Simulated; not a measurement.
**Starting-point dependence of the GW gap of Cu2O (Cuprite)**

One-shot GW is not self-consistent; how far does the start matter for Cu2O (Cuprite)?

Method: G0W0 on several functionals, plane waves, PAW.

The database entry behind the starting cell differs from later determinations by our own check (0.1 to 0.3 % short, probably kX units), so it need not match the best structure at ambient conditions.

In doubt: one-shot GW on d or f shells is unsure, so the values of those runs are not to be relied on.

## 1. Starting point

Symmetry: Pn-3m, No. 224, cubic system. Conventional cell: a = 4.260 Å, b = 4.260 Å, c = 4.260 Å, α = 90.00°, β = 90.00°, γ = 90.00°. Cu has 2 O at 1.84 Å nearest. O has 4 Cu at 1.84 Å nearest. Farther neighbours and most contacts between anions are not listed.

Coordinates:

```cif
data_structure
_symmetry_space_group_name_H-M 'Pn-3m:1'
_symmetry_Int_Tables_number 224
_cell_length_a 4.2600
_cell_length_b 4.2600
_cell_length_c 4.2600
_cell_angle_alpha 90.000
_cell_angle_beta 90.000
_cell_angle_gamma 90.000
_cell_volume 77.31
loop_
_atom_site_label
_atom_site_type_symbol
_atom_site_symmetry_multiplicity
_atom_site_Wyckoff_symbol
_atom_site_fract_x
_atom_site_fract_y
_atom_site_fract_z
_atom_site_occupancy
Cu1 Cu 4 b 0.25000 0.25000 0.25000 1
O1 O 2 a 0.00000 0.00000 0.00000 1
```

The cell and positions come from the Crystallography Open Database and are kept as given unless a step says otherwise.

## 2. G0W0 on PBE

G0W0 replaces the xc potential by the self-energy, built once from these orbitals. Only a window of levels is corrected, while the sums run over the empty bands that the input names. This step takes hard PAW files.

This step: G0W0 on PBE, plane waves, PAW.

input.yaml

```yaml
crystal:
  lattice:
    - [4.26, 0.0, 0.0]
    - [0.0, 4.26, 0.0]
    - [0.0, 0.0, 4.26]
  atoms:
    - { symbol: Cu, position: [0.25, 0.25, 0.25] }
    - { symbol: Cu, position: [0.25, 0.75, 0.75] }
    - { symbol: Cu, position: [0.75, 0.75, 0.25] }
    - { symbol: Cu, position: [0.75, 0.25, 0.75] }
    - { symbol: O, position: [0.0, 0.0, 0.0] }
    - { symbol: O, position: [0.5, 0.5, 0.5] }
kpoints:
  mp_grid: { grid: [4, 4, 4] }
hamiltonian:
  xc: pbe
  pseudopotentials: { kind: paw, source: dft }
scf:
  occupations: { method: fixed }
gw:
  n_empty_bands: 459
  ecut_chi: 190.0
  qp_bands: [v2, c2]
  qp_kpoints: band_edges
  screening: { model: contour_deformation }
```

Launch:

```console
dft run input.yaml --threads 4 --pin off --max-ram 138240MiB --backend cuda --events-out ev --progress --plain --runs-dir out --devices 1 --max-vram 26GiB
```

Numbers of over 12 decimals in the logs are rounded to 6 here.

The log of the run:

```text
GPUs: using 1 of 1 available (devices: 1).
Engine: dft, x86_64-unknown-linux-gnu
Pseudopotentials: kind: paw
Pseudopotential: Cu, paw, valence charge 19, recommended cutoff 700 eV (normal), Cu.paw
Pseudopotential: O, paw, valence charge 6, recommended cutoff 930 eV (normal), O.paw
Functional definition: PBE
  parameter kappa = 0.804
  parameter beta = 0.066725
  exchange = pbe_x(kappa = kappa, mu = beta*pi^2/3)
  correlation = pbe_c(beta = beta)
device memory: the entry about to start is reckoned to put 4.9 GiB on a device that reports 66.1 GiB free (of which the cap on the GPU budget leaves the run 26.0 GiB)
GPU FFT provider: cuFFT
GPU libraries: cuBLAS 13.8.2, cuFFT 12.4.0, cuSOLVER 12.3.4
Crystal: 6 atoms, lattice volume = 77.309 Å³
Basis set: ecut = 930 eV, 4945 PW (Γ)
Bands: 53, of which v1, the nominal top of the filled ones, is band 44 counted from 1 (43 counted from 0)
Symmetry: 48 space group operations
Space group: Pn-3m (ITA 224), of the structure as read, at distance tolerance 4.3e-5 Å
k-points: 10 of 64
Non-local potential: Cu, projectors of the file, l = 0: 3, l = 1: 3, l = 2: 3, l = 3: 1, l = 4: 1
Non-local potential: O, projectors of the file, l = 0: 2, l = 1: 2, l = 2: 1
PAW form: soft (Blöchl's): semilocal exchange-correlation on the pseudo side does not see the compensation charge
PAW one-centre angular grid: Cu, 590 points (default); XC on 64 Gauss nodes
PAW one-centre angular grid: O, 110 points (default); XC on 64 Gauss nodes
Initial density: superposition of atomic densities (chi_scale 0.1, normalization cell, long waves kept (reshape's long-wave potential 0.00 eV rms))
Initial wavefunctions: pseudopotential atomic-orbital guess
GPU buffer pool allocated for 110592 grid points (all kernels)
GPU transforms: local potential and band sums: pruned to the plane-wave sphere, on 45×45×45
Functional: x = pbe(κ = 0.804, μ = 0.219515), c = pbe(β = 0.066725)
SCF iter   1: F=—  HF=-27633.073300 eV  |F-HF|=—  |Δ(HF+E_count)|=         —  Δρ=6.29e-2  dr2=1.67e0  ethr=3.10e-3  ⟨swp⟩=4.4  Hψ=1497  notcnv=0  defer=64
preconditioner: auto → Resta (q_TF=auto, 2.788 Å⁻¹)  ε∞=11.3  [insulator: Δε(μ)=0.565 eV  Ē_g=9.853 eV  n_scr=26 (ndim 8)  ℏωp=31.6 eV  f_vac=0.003  ε∞_Penn≈11.3]
SCF iter   2: F=—  HF=-27632.814368 eV  |F-HF|=—  |Δ(HF+E_count)|=   2.59e-1  Δρ=2.43e-2  dr2=1.38e-1  ethr=1.89e-3  ⟨swp⟩=2.6  Hψ=946  notcnv=0  defer=65
SCF iter   3: F=—  HF=-27632.827781 eV  |F-HF|=—  |Δ(HF+E_count)|=   1.34e-2  Δρ=1.74e-2  dr2=1.36e-1  ethr=1.57e-4  ⟨swp⟩=2.1  Hψ=936  notcnv=0  defer=64
SCF iter   4: F=—  HF=-27632.817087 eV  |F-HF|=—  |Δ(HF+E_count)|=   1.07e-2  Δρ=9.18e-3  dr2=3.50e-2  ethr=1.55e-4  ⟨swp⟩=2.2  Hψ=838  notcnv=0  defer=65
SCF iter   5: F=—  HF=-27632.809720 eV  |F-HF|=—  |Δ(HF+E_count)|=   7.37e-3  Δρ=2.12e-3  dr2=2.81e-3  ethr=3.98e-5  ⟨swp⟩=2.0  Hψ=723  notcnv=0  defer=66
SCF iter   6: F=—  HF=-27632.809966 eV  |F-HF|=—  |Δ(HF+E_count)|=   2.47e-4  Δρ=3.44e-4  dr2=7.28e-5  ethr=3.20e-6  ⟨swp⟩=2.0  Hψ=770  notcnv=0  defer=66
SCF iter   7: F=—  HF=-27632.810001 eV  |F-HF|=—  |Δ(HF+E_count)|=   3.43e-5  Δρ=1.32e-4  dr2=8.11e-6  ethr=8.27e-8  ⟨swp⟩=2.4  Hψ=677  notcnv=0  defer=58
SCF iter   8: F=—  HF=-27632.810003 eV  |F-HF|=—  |Δ(HF+E_count)|=   2.23e-6  Δρ=2.07e-5  dr2=3.26e-7  ethr=9.21e-9  ⟨swp⟩=2.0  Hψ=755  notcnv=0  defer=56
SCF iter   9: F=-27632.810003 eV  HF=-27632.810003 eV  |F-HF|=4.67e-9  |Δ(HF+E_count)|=   1.50e-7  Δρ=5.25e-6  dr2=2.03e-8  ethr=1.14e-10  ⟨swp⟩=8.3  Hψ=1745  notcnv=0
SCF 1 converged in 9 iterations: F = -27632.810003 eV  dr2 = 2.03e-8
  greatest PAW one-centre occupation: 0.996 electrons in one spin orbital (limit 2), on the Cu atom at site 3 (counted from 0), in its partial waves of l = 0
device memory: the entry about to start is reckoned to put 6.2 GiB (of the 6.2 GiB reckoned in all, the device holds 0.1 GiB already) on a device that reports 66.0 GiB free (of which the cap on the GPU budget leaves the run 25.9 GiB)
NSCF: frozen V_eff on 10 k-points
the band table was solved once the SCF had ended and its energy, with any forces and stress, was formed, with the checks that follow a solve (2200 applications of the Hamiltonian). They found nothing against the state; the energy, forces and stress were not computed again (output.eigenvalues in the input reference)
device memory: the entry about to start is reckoned to put 7.2 GiB on a device that reports 66.1 GiB free (of which the cap on the GPU budget leaves the run 26.0 GiB)
NSCF: frozen V_eff on 10 k-points
G₀W₀ screening: q 1/10
[... further progress lines ...]
SCF converged after 9 iterations
Free energy (F): -27632.810003 eV
Harris-Foulkes:  -27632.810003 eV  (|F-HF|=4.67e-9)
Internal energy: -27632.810003 eV  (E = F + TS)
E sigma→0 (E₀):  -27632.810003 eV
Fermi energy:    11.228621 eV
--- Per-component energies (eV) ---
  E_band       = -1810.498434
  E_kinetic    = 2721.409542
  E_local      = -21371.868034  (includes V_loc(G=0)·N_el)
  E_nonlocal   = 2111.911634
  E_hartree    = 7911.481312
  E_xc         = -702.816233
  E_vxc        = -912.555670  (∫ρ·V_xc dr)
  E_paw        = -6052.669627  (= ΣΔE_a)
  E_vpaw       = -182.341939  (= ΣTr[D̂ρ^β])
  E_aug_tail   = 0.000553  (compensation charges beyond the density's cutoff)
  E_ewald      = -12250.259150
  E_smearing   = -0.000000  (= −TS)
  E_closure    = 0.000000  (closes the sum)
  Σ components = -27632.810003   (vs F -27632.810003, Δ=0.00e0)
--- Band table (eV; the first three rows and the last of 10) ---
  k-point 0: bands = [... 40 lower, 9.6660, 11.2286, 11.2286, 11.2286, 11.7670, 12.4311, 12.4311, 19.1389, ... 5 higher]
  k-point 1: bands = [... 40 lower, 9.6768, 9.8583, 11.0792, 11.0792, 12.2899, 13.3501, 13.8052, 18.1910, ... 5 higher]
  k-point 2: bands = [... 40 lower, 10.0290, 10.0290, 10.8345, 10.8345, 13.4795, 13.4795, 15.4322, 15.4322, ... 5 higher]
  k-point 9: bands = [... 40 lower, 10.2488, 10.6575, 10.6575, 10.6575, 13.6430, 13.6430, 13.6430, 16.0973, ... 5 higher]
--- G₀W₀: contour deformation, 8 samples at zero and on the imaginary axis and 2 off it, 64 q-points, 459 empty bands' worth ---
  eigenvalues of the whole cell's RPA ε∞ on this k-mesh (on a slab, of 1 + 4πα/V) = 11.3166, 11.3166, 11.3166; static W/v taken at q = 0 is 0.088365
  bands read: the sum over 503 bands ends inside a degenerate multiplet in 6 slots, whose members it reads at an even weight; the widest, k=9: bands 502 to 504 (counted from 1) at 2/3 each
  gw.qp_kpoints: band_edges: 8 of 10 stored k-points solved, in 1 pass; an edge of the gap read off the rows below is read off those points alone
    valence top: of the k-points left out ik 4 came nearest to being solved in a further pass, in band 43 (counted from 1, as in the quasiparticle table): it holds the edge there only if its correction is more favourable than any solved in that band by at least 0.364 eV; those differ by 0.237 eV
    conduction bottom: of the k-points left out ik 4 came nearest to being solved in a further pass, in band 46 (counted from 1, as in the quasiparticle table): it holds the edge there only if its correction is more favourable than any solved in that band by at least 1.024 eV; those differ by 0.572 eV
    ik  band        ε_KS         Σx   Σc(E_QP)       V_xc       Z   E_QP_lin       E_QP  E_QP is
     0    43     11.2286   -41.0972     6.3273   -34.5151  0.6563    10.9713    10.9738  root
     0    44     11.2286   -41.0972     6.3273   -34.5151  0.6563    10.9713    10.9738  root
     0    45     11.7670   -31.1732    -1.5112   -33.2844  0.6726    12.3759    12.3669  root
     0    46     12.4311    -6.8822    -3.5375   -10.3014  0.7700    12.3131    12.3128  root
     1    43     11.0792   -40.8218     6.3057   -34.2686  0.6530    10.8292    10.8317  root
     1    44     11.0792   -40.8218     6.3057   -34.2686  0.6530    10.8292    10.8317  root
     1    45     12.2899   -28.3765    -2.0480   -30.9788  0.6806    12.8540    12.8443  root
     1    46     13.3501   -10.0645    -3.2426   -13.2515  0.7557    13.2946    13.2945  root
     2    43     10.8345   -40.2933     6.1235   -33.9486  0.6473    10.6112    10.6133  root
     2    44     10.8345   -40.2933     6.1235   -33.9486  0.6473    10.6112    10.6133  root
     2    45     13.4795   -24.0101    -2.8280   -27.2913  0.6810    13.9421    13.9327  root
     2    46     13.4795   -24.0101    -2.8280   -27.2913  0.6810    13.9421    13.9327  root
     3    43     10.6530   -40.3874     6.6878   -33.4175  0.6453    10.3672    10.3709  root
     3    44     10.9480   -40.4299     6.2631   -33.9236  0.6504    10.7023    10.7048  root
     3    45     12.6902   -26.2695    -2.3531   -29.1233  0.6857    13.2008    13.1909  root
     3    46     13.7540   -15.2282    -3.1194   -18.5019  0.7257    13.9089    13.9082  root
     5    43     10.5711   -40.4319     6.5687   -33.6119  0.6405    10.3167    10.3198  root
     5    44     10.5711   -40.4319     6.5687   -33.6119  0.6405    10.3167    10.3198  root
     5    45     13.1262   -17.5850    -2.9902   -20.8297  0.7250    13.3827    13.3807  root
     5    46     13.1262   -17.5850    -2.9902   -20.8297  0.7250    13.3827    13.3807  root
     6    43     10.3664   -41.0719     7.2901   -33.4729  0.6352    10.0525    10.0576  root
     6    44     10.7587   -41.6639     6.4685   -35.0019  0.6422    10.5636    10.5652  root
     6    45     13.0794   -24.4896    -2.6106   -27.5563  0.6877    13.5437    13.5355  root
     6    46     14.3632   -15.4886    -3.4017   -19.0850  0.7107    14.5592    14.5579  root
     8    43     10.3777   -43.3975     6.5120   -36.8050  0.6228    10.2969    10.2972  root
     8    44     10.6295   -40.9887     7.0089   -33.6695  0.6437    10.3144    10.3192  root
     8    45     12.9807   -11.6084    -3.4826   -15.2053  0.7477    13.0954    13.0950  root
     8    46     14.4980   -14.1968    -3.6943   -18.0886  0.7088    14.6969    14.6955  root
     9    43     10.6575   -41.5718     7.1846   -34.0696  0.6437    10.3348    10.3398  root
     9    44     10.6575   -41.5718     7.1846   -34.0696  0.6437    10.3348    10.3398  root
     9    45     13.6430    -9.1943    -3.8254   -13.1023  0.7472    13.7258    13.7255  root
     9    46     13.6430    -9.1943    -3.8254   -13.1023  0.7472    13.7258    13.7255  root
```

It took 22 s on 1 × NVIDIA H100 80GB HBM3 (shared by 3 runs) with 4 threads of AMD EPYC 7R13 (Zen 3), shared host; peak memory 2.1 GiB; 36 s of CPU time.

Numbers from this step:

* bands summed: 503
* RPA ε∞ on this mesh (eigenvalues): 11.32, 11.32, 11.32
* plane waves in the screening matrix: 461
* q-points in the mesh: 64
* G0W0 gap on the mesh: 1.339 eV
* k of the valence top: 0, 0, 0
* k of the conduction bottom: 0, 0, 0
* starting gap on the mesh: 0.5384 eV
* Z at the valence top: 0.6563
* Z at the conduction bottom: 0.7700
* least direct G0W0 gap on the computed points: 1.339 eV

The gap on the mesh goes from 0.54 eV to 1.34 eV, a correction of +0.80 eV, though a band edge has moved to another state.

(Continued in part 2 of 2.)

[Paths, hosts, dates, memory and timing lines, banners, echoed tables and standing remarks are left out of the program output.]

[Logs are printed without paths, hosts, clocks, repeated set-up lines and the standing remarks that a program may print on its own settings, such as how far it seeks lower states.]

[Runs of the session that timed out or met a known fault of the program may be left out.]

[Cells called generated may have been cut or substituted from an entry of the Crystallography Open Database or the Materials Project.]

[Hosts, paths, dates, database ids (printed as entryN), source tags and the programs' standing remarks are cut or masked in the printed files.]
